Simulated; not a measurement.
**The vacancy V_Na in NaF (Fm-3m) at charge 0**

Aim: the structure, spin and electronic states of V_Na in NaF (Fm-3m) with charge 0. The model is a cell of 54 host atoms with 1 Na taken out.

Method: plane-wave PAW DFT, PBEsol, HSE06 and PBE0 form with 0.526 exact exchange; relaxation and single points of a defect supercell.

This is a report of a sequence of runs, with most program output left out.

In doubt: the hybrid run may have settled on a false gap or state (steps 4, 5, 6), so the values of those runs are not to be relied on.

## Step 1: Set-up

The cell holds 53 atoms: 26 Na and 27 F. Its edges and angles: a = 9.816 Å, b = 9.816 Å, c = 9.816 Å, α = 60.0°, β = 60.0°, γ = 60.0°. It derives from NaF (space group Fm-3m). Nearest the centre at fractional (0.667, 0.667, 0.333): F50 at 2.31 Å, F44 at 2.31 Å, F32 at 2.31 Å, F34 at 2.31 Å, F46 at 2.31 Å, F28 at 2.31 Å, Na49 at 3.27 Å, Na13 at 3.27 Å.

Structure file:

```xyz
53
Lattice="0.0000 6.9412 6.9412 6.9412 0.0000 6.9412 6.9412 6.9412 0.0000" Properties=species:S:1:pos:R:3 pbc="T T T"
Na    0.0000    0.0000    0.0000
F     2.3138    2.3138    2.3138
Na    2.3137    2.3137    0.0000
F     4.6275    4.6275    2.3138
Na    4.6275    4.6275    0.0000
F     6.9412    6.9412    2.3138
Na    2.3137    0.0000    2.3137
F     4.6275    2.3138    4.6275
Na    4.6274    2.3137    2.3137
F     6.9412    4.6275    4.6275
Na    6.9412    4.6275    2.3137
F     9.2550    6.9412    4.6275
Na    4.6275    0.0000    4.6275
F     6.9412    2.3138    6.9412
Na    6.9412    2.3137    4.6275
F     9.2550    4.6275    6.9412
Na    9.2550    4.6275    4.6275
F    11.5687    6.9412    6.9412
Na    0.0000    2.3137    2.3137
F     2.3138    4.6275    4.6275
Na    2.3137    4.6274    2.3137
F     4.6275    6.9412    4.6275
Na    4.6275    6.9412    2.3137
F     6.9412    9.2550    4.6275
Na    2.3137    2.3137    4.6274
F     4.6275    4.6275    6.9412
Na    4.6274    4.6274    4.6274
F     6.9412    6.9412    6.9412
Na    6.9412    6.9412    4.6274
F     9.2550    9.2550    6.9412
Na    4.6275    2.3137    6.9412
F     6.9412    4.6275    9.2550
Na    6.9412    4.6274    6.9412
F     9.2550    6.9412    9.2550
Na    9.2550    6.9412    6.9412
F    11.5687    9.2550    9.2550
Na    0.0000    4.6275    4.6275
F     2.3138    6.9412    6.9412
Na    2.3137    6.9412    4.6275
F     4.6275    9.2550    6.9412
Na    4.6275    9.2550    4.6275
F     6.9412   11.5687    6.9412
Na    2.3137    4.6275    6.9412
F     4.6275    6.9412    9.2550
Na    4.6274    6.9412    6.9412
F     6.9412    9.2550    9.2550
Na    6.9412    9.2550    6.9412
F     9.2550   11.5687    9.2550
Na    4.6275    4.6275    9.2550
F     6.9412    6.9412   11.5687
F     9.2550    9.2550   11.5687
Na    9.2550    9.2550    9.2550
F    11.5687   11.5687   11.5687
```

Known beforehand: the electronic dielectric constant, 1.90, and the static one, 5.29, computed on the host (DFPT, PBEsol).

The cell's shortest repeat is 9.8 Å.

The run is spin-polarised, with the moment locked to 1 μB.

## Step 2: Relaxation, PBEsol

Random displacements of about 0.05 Å break the site symmetry at the start, so that the relaxation can reach a distorted minimum if there is one. Forces are taken at one point at (¼, ¼, ¼). The electron count is odd, so at least one spin is unpaired; this run locks the moment at 1 μB.

The input, q0_M1.relax/input.yaml:

```yaml
crystal:
  lattice:
    - [0.0, 2.31374787, 2.31374787]
    - [2.31374787, 0.0, 2.31374787]
    - [2.31374787, 2.31374787, 0.0]
  atoms:
    - { symbol: Na, position: [0.0, 0.0, 0.0] }
    - { symbol: F, position: [0.5, 0.5, 0.5] }
  supercell: [3, 3, 3]
  defects: [{ vacancy: 50 }]
basis:
  ecutwfc: 420
  xc_grid: 2
hamiltonian:
  xc: pbesol
kpoints:
  mp_grid: { grid: [1, 1, 1], shift: [0.25, 0.25, 0.25] }
magnetization:
  spin_polarized: true
  initial_magnetization: 1
  spin_locking: { lock_magnetization: hard }
scf:
  occupations: { method: fixed }
  max_iter: 100
output:
  forces: true
  charged_corrections:
    epsilon: 1.9
    static_epsilon: 5.29
    defect_position: [0.666667, 0.666667, 0.333333]
relax:
  f_tol: 0.02
  max_steps: 60
  random_displacement: { amplitude: 0.05, seed: 9084 }
checkpoint:
  write: "../q0_M1.relax.run"
  compress: false
  write_wavefunctions: true
  write_every: 100000
```

Launch:

```sh
$ dft run input.yaml --threads 32 --pin off --max-ram 84787MiB --backend cuda --events-out ev --progress --plain --runs-dir out --max-vram 78GiB
```

Wall time 4.2 s (1 × NVIDIA GB200 with 32 threads of Arm Neoverse V2, shared host); peak memory 1.2 GiB.

Residual by cycle:

cycle, log10 residual and a bar from the least value:
```
        1        2.3 ##############################
       10        0.4 ############
       19        0.1 #########
       28       -0.3 #####
       37       -0.8 #
       46       -0.4 ####
       55       -0.4 ####
       64       -0.3 #####
       73       -0.7 #
       82       -0.6 ##
       91       -0.3 #####
      100       -0.8
```

The run stopped without converging, so none of its numbers is a property of the system.

After 100 cycles the residual stands at 0.15, against 0.16 at cycle 51 and a least value of 0.15. The cap of 100 cycles in the input ended the loop.

The program's message: “Error: did not converge after 100 iterations: dr2 = 1.54e-1 (threshold 1.00e-5), under the density mixer `msr1`, which `scf.mixing.algorithm: auto` chose by the deck's other keys (a typed `msr1` with …”

## Step 3: Geometry

Each atom starts 0.05 Å or so off its site in a random direction: a symmetric start keeps its symmetry, and would miss off-centre moves and Jahn–Teller distortions. Forces are taken at one point at (¼, ¼, ¼). The electron count is odd, so at least one spin is unpaired; this run locks the moment at 1 μB.

Run again with a Fermi–Dirac width of 0.01 eV in place of fixed occupations.

q0_M1.relax_smeared/input.yaml, as its differences from q0_M1.relax/input.yaml of step 2:

```diff
@@ -22,3 +22,3 @@
 scf:
-  occupations: { method: fixed }
+  occupations: { method: fermi_dirac, width: 0.01 }
   max_iter: 100
@@ -35,3 +35,3 @@
 checkpoint:
-  write: "../q0_M1.relax.run"
+  write: "../q0_M1.relax_smeared.run"
   compress: false
```

Wall time 5.1 s (1 × NVIDIA GB200 with 32 threads); peak memory 1.5 GiB; 15 s of CPU time.

Relaxation path:

```csv
step,energy less that of the first step (eV),largest force component (eV/Å)
1,0.0000,0.5428
2,-0.3381,0.2974
3,-0.5132,0.0187
4,-0.5132,0.0190
```

The atoms that moved most (Å, from the sites as typed, ahead of the random displacement, the mean shift of all atoms taken out):

```csv
atom,dx,dy,dz,length
F44,-0.145,0.000,0.003,0.145
F34,0.143,0.001,-0.001,0.143
F32,-0.001,-0.143,-0.001,0.143
F46,-0.001,0.142,0.002,0.142
F50,0.002,0.001,0.142,0.142
F28,-0.001,-0.002,-0.141,0.141
Na21,-0.040,0.042,0.000,0.058
Na47,-0.001,-0.042,0.039,0.057
```

The largest force component ends at 0.0190 eV/Å, within the tolerance of 0.02 eV/Å. The energy fell by 0.51 eV, counted from the randomly displaced start.

The atoms nearest to the centre after the run:

```csv
atom,distance (Å)
F28,2.450
F34,2.455
F46,2.455
F32,2.457
F44,2.460
F50,2.460
Na47,3.212
Na35,3.212
Na21,3.214
Na33,3.221
Na9,3.221
Na45,3.221
Na13,3.221
Na37,3.222
Na52,3.222
Na49,3.224
```

## Step 4: Relaxation, HSE06

A change of functional changes the forces, most of all where a carrier localises, so the structure is relaxed again under HSE06.

The sampling is now the zone centre alone.

The input, q0_M1.hrelax/input.yaml:

```yaml
crystal:
  checkpoint: "../q0_M1.relax_smeared.run"
  host: checkpoint
basis:
  ecutwfc: 420
  xc_grid: 2
hamiltonian:
  xc: hse06
kpoints:
  mp_grid: { grid: [1, 1, 1] }
magnetization:
  spin_polarized: true
  initial_magnetization: 1
  spin_locking: { lock_magnetization: hard }
scf:
  occupations: { method: fermi_dirac, width: 0.01 }
  max_iter: 100
output:
  forces: true
  charged_corrections:
    epsilon: 1.9
    static_epsilon: 5.29
    defect_position: [0.666667, 0.666667, 0.333333]
relax:
  f_tol: 0.03
  max_steps: 40
  escape_saddle: false
checkpoint:
  read: "../q0_M1.relax_smeared.run"
  write: "../q0_M1.hrelax.run"
  compress: false
  write_wavefunctions: true
  write_every: 100000
```

Wall time 44 s (1 × NVIDIA GB200 with 32 threads); peak memory 1.5 GiB.

Relaxation path:

```csv
step,energy less that of the first step (eV),largest force component (eV/Å)
1,0.0000,0.0967
2,-0.0122,0.0660
3,-0.0206,0.0338
4,-0.0215,0.0091
```

The atoms that moved most (Å):

```csv
atom,dx,dy,dz,length
Na21,0.024,-0.017,0.001,0.029
Na13,-0.024,-0.001,0.015,0.028
Na47,0.001,0.019,-0.017,0.025
F46,0.000,-0.025,-0.002,0.025
F32,-0.001,0.025,0.001,0.025
F50,0.000,-0.002,-0.024,0.025
F28,0.002,0.002,0.024,0.025
Na35,0.024,0.001,-0.002,0.024
```

The largest force component ends at 0.0091 eV/Å, within the tolerance of 0.03 eV/Å. The energy fell by 0.02 eV.

The atoms nearest to the centre after the run:

```csv
atom,distance (Å)
F28,2.426
F46,2.430
F32,2.432
F50,2.436
F34,2.449
F44,2.451
Na35,3.230
Na49,3.235
Na9,3.236
Na39,3.236
Na33,3.237
Na47,3.237
Na45,3.243
Na21,3.243
Na15,3.243
Na37,3.243
```

## Step 5: Levels and charges at this geometry

This run also reports how far each state near the gap is spread, and the spin density at the nuclei.

The input, q0_M1.hyb/input.yaml:

```yaml
crystal:
  checkpoint: "../q0_M1.hrelax.run"
  host: checkpoint
basis:
  ecutwfc: 420
  xc_grid: 2
hamiltonian:
  xc: hse06
kpoints:
  mp_grid: { grid: [1, 1, 1] }
magnetization:
  spin_polarized: true
  initial_magnetization: 1
  spin_locking: { lock_magnetization: hard }
scf:
  occupations: { method: fermi_dirac, width: 0.01 }
  max_iter: 100
output:
  forces: true
  charged_corrections:
    epsilon: 1.9
    static_epsilon: 5.29
    defect_position: [0.666667, 0.666667, 0.333333]
  eigenvalues: true
  eigenstates: { localisation: true }
  efg: {}
checkpoint:
  read: "../q0_M1.hrelax.run"
  write: "../q0_M1.hyb.run"
  compress: false
  write_wavefunctions: false
  write_every: 100000
```

Run time: 26 s. Hardware: 1 × NVIDIA GB200 with 32 threads; peak memory 1.7 GiB; 1.8 min of CPU time.

From eigenstates.tsv, first k-point; energies on the run's zero. The participation number counts the atoms that a state is spread over, of 53; bands count from 0.

```csv
spin,band,energy (eV),occupation,participation,largest share on,share
down,205,-0.953,1.00,23.2,F32,0.06
down,206,-0.953,1.00,23.2,F50,0.06
down,207,-0.767,1.00,7.3,F44,0.24
down,208,-0.702,1.00,8.6,F50,0.17
down,209,-0.702,1.00,8.6,F32,0.17
down,210,-0.592,1.00,5.4,F34,0.29
down,211,-0.343,0.00,8.8,F28,0.15
down,212,7.711,0.00,52.8,Na3,0.02
down,213,10.597,0.00,28.5,F6,0.08
down,214,10.625,0.00,28.5,F30,0.05
down,215,10.637,0.00,28.7,F10,0.06
up,206,-1.086,1.00,15.3,F14,0.11
up,207,-1.071,1.00,15.0,F2,0.10
up,208,-1.070,1.00,14.2,F18,0.11
up,209,-0.941,1.00,23.4,F14,0.06
up,210,-0.927,1.00,23.2,F22,0.07
up,211,-0.926,1.00,23.2,F48,0.07
up,212,7.702,0.00,52.8,Na3,0.02
up,213,10.526,0.00,28.0,F6,0.07
up,214,10.623,0.00,28.5,F30,0.05
up,215,10.630,0.00,28.7,F10,0.06
up,216,10.640,0.00,28.8,F12,0.06
```

Under HSE06 at the zone centre alone, the highest filled state is spin down, spread over 5 of 53 atoms, and the lowest empty one, 0.25 eV above it, is spin down, spread over 9 of 53 atoms.

The largest moments in the atoms' spheres: F28 0.16, F46 0.16, F50 0.16, F32 0.16, F44 0.11, F34 0.10 μB.

Contact couplings A = (2/3) μ0 ge μB gN μN ρs / (2S h), for each element's most abundant magnetic isotope:

```csv
atom,isotope,distance from the centre (Å),contact spin density (e/Å³),A (MHz)
F28,19F,2.43,0.115,71.9
F46,19F,2.43,0.115,71.8
F50,19F,2.44,0.114,70.8
F32,19F,2.43,0.113,70.2
F44,19F,2.45,0.0744,46.4
F34,19F,2.45,0.0732,45.7
F12,19F,5.16,0.0168,10.5
F4,19F,5.16,0.0168,10.4
F38,19F,5.16,0.0165,10.3
F36,19F,5.16,0.0163,10.2
```

## Step 6: Single point

The energy is taken again at one point at (¼, ¼, ¼), on the same structure.

The sampling is now one point at (¼, ¼, ¼).

q0_M1.hybq/input.yaml, as its differences from q0_M1.hyb/input.yaml of step 5:

```diff
@@ -9,3 +9,3 @@
 kpoints:
-  mp_grid: { grid: [1, 1, 1] }
+  mp_grid: { grid: [1, 1, 1], shift: [0.25, 0.25, 0.25] }
 magnetization:
@@ -24,7 +24,5 @@
   eigenvalues: true
-  eigenstates: { localisation: true }
-  efg: {}
 checkpoint:
   read: "../q0_M1.hrelax.run"
-  write: "../q0_M1.hyb.run"
+  write: "../q0_M1.hybq.run"
   compress: false
```

Elapsed: 71 s, on 1 × NVIDIA GB200 with 32 threads; peak memory 1.8 GiB.

Under HSE06 at one point at (¼, ¼, ¼) the largest force component on this structure is 0.03 eV/Å. Filled and empty levels lie 0.30 eV apart.

The largest moments in the atoms' spheres: F28 0.16, F46 0.16, F50 0.15, F32 0.15, F44 0.12, F34 0.12 μB.

## Step 7: Single point on the relaxed structure, PBE0 form with 0.526 exact exchange

PBE0 form with 0.526 exact exchange on the same structure is run to see how far the result rests on the functional; the sampling changes too, to the zone centre alone, so differences hold both changes.

The sampling is now the zone centre alone.

q0_M1.hyb2/input.yaml, as its differences from q0_M1.hybq/input.yaml of step 6:

```diff
@@ -7,5 +7,5 @@
 hamiltonian:
-  xc: hse06
+  xc: { preset: pbe0, exx: 0.526 }
 kpoints:
-  mp_grid: { grid: [1, 1, 1], shift: [0.25, 0.25, 0.25] }
+  mp_grid: { grid: [1, 1, 1] }
 magnetization:
@@ -26,3 +26,3 @@
   read: "../q0_M1.hrelax.run"
-  write: "../q0_M1.hybq.run"
+  write: "../q0_M1.hyb2.run"
   compress: false
```

Wall time 40 s (1 × NVIDIA GB200 with 32 threads); peak memory 1.7 GiB; 74 s of CPU time.

Under PBE0 form with 0.526 exact exchange at the zone centre alone the largest force component on this structure is 1.39 eV/Å, so it isn't at rest in these settings. Filled and empty levels lie 2.45 eV apart, against 0.25 eV under HSE06 at the same k-points.

The largest moments in the atoms' spheres: F28 0.86, F46 0.02, F32 0.02, F44 0.02, F34 0.01, F12 0.01 μB.

From the caveats of place-levels on the PBE0 form with 0.526 exact exchange run of this state at the zone centre alone, each cut to its opening words:

- charge 0 (1 μB): its only k-point is the zone centre, where a defect's energies can be off by tenths of an eV or more
- charge 0 (1 μB): its alignment with the host at atomic sites is doubtful: the cell is too small to show whether the defect's potential has decayed: take a larger one
- charge 0 (1 μB): the far atoms show a dipole or second moment of the defect's charge, for which the correction takes or leaves out 2.834 eV: further moments aren't read, and [...]
- charge 0 (1 μB): flagged: stability check not made

## Step 8: What came out

```
charge                                                                 : 0
total moment                                                           : 1.00 μB, locked in the input
energy gained in the first finished relaxation of this state as set up : 0.51 eV, from the randomly displaced start
largest displacement from the ideal sites (HSE06)                      : 0.14 Å, counted against the far atoms
atoms nearest to the centre (HSE06)                                    : F 2.43, F 2.43, F 2.43, F 2.44, F 2.45, F 2.45 Å
highest filled state at the first k-point                              : spin down, spread over 5 of 53 atoms
lowest empty state at the first k-point                                : 0.25 eV above it, spin down, spread over 9 of 53 atoms
largest moment in an atom's sphere                                     : 0.16 μB on F28, 2.4 Å from the centre; 3 others come within a tenth of that
largest contact hyperfine coupling                                     : 72 MHz (19F, F28)
largest moment in an atom's sphere                                     : 0.16 μB on F28, 2.4 Å from the centre; 3 others come within a tenth of that
largest moment in an atom's sphere                                     : 0.86 μB on F28, 2.4 Å from the centre
```

At charge 0 the cell relaxes by 0.51 eV from its start (a figure that depends in part on that start) in its first finished relaxation; after the last one (HSE06) atoms stand up to 0.14 Å from the ideal sites; at the first k-point the highest filled state is spread over 5 of 53 atoms and the lowest empty one lies 0.25 eV above it. place-levels (PBE0 form with 0.526 exact exchange) holds charge 0 at 1 μB, and puts (+1/0) at 2.56 eV (no change of the lowest state) and (0/−1) at 2.20 eV (no change of the lowest state) above the valence top, with a gap of 12.63 eV. The energy fell by 0.513 eV from the randomly displaced start; against the sites as typed, F44 ends farthest off, by 0.15 Å, once the mean shift is taken out. Under HSE06, first to last step the energy falls by 0.021 eV; the largest move, 0.029 Å, is that of Na21. Fixed occupations did not converge here, and a width of 0.01 eV did. Limits: sampling at the zone centre alone can move energies of charged and open-shell states by tenths of an eV or more in cells of this size; the structures are those of HSE06; force components of up to 1.39 eV/Å remain in a run at the final settings.

[Logs are printed without paths, hosts, clocks, repeated set-up lines and the standing remarks that a program may print on its own settings, such as how far it seeks lower states.]

[Hosts, paths, dates, database ids (printed as entryN), source tags and the programs' standing remarks are cut or masked in the printed files.]

[A defect's name tells the site on which it was built; relaxed atoms can leave that site.]

[For some hosts the program warned that the k-mesh of the response run may be too coarse for force constants and the static dielectric constant; such warnings are not shown here.]
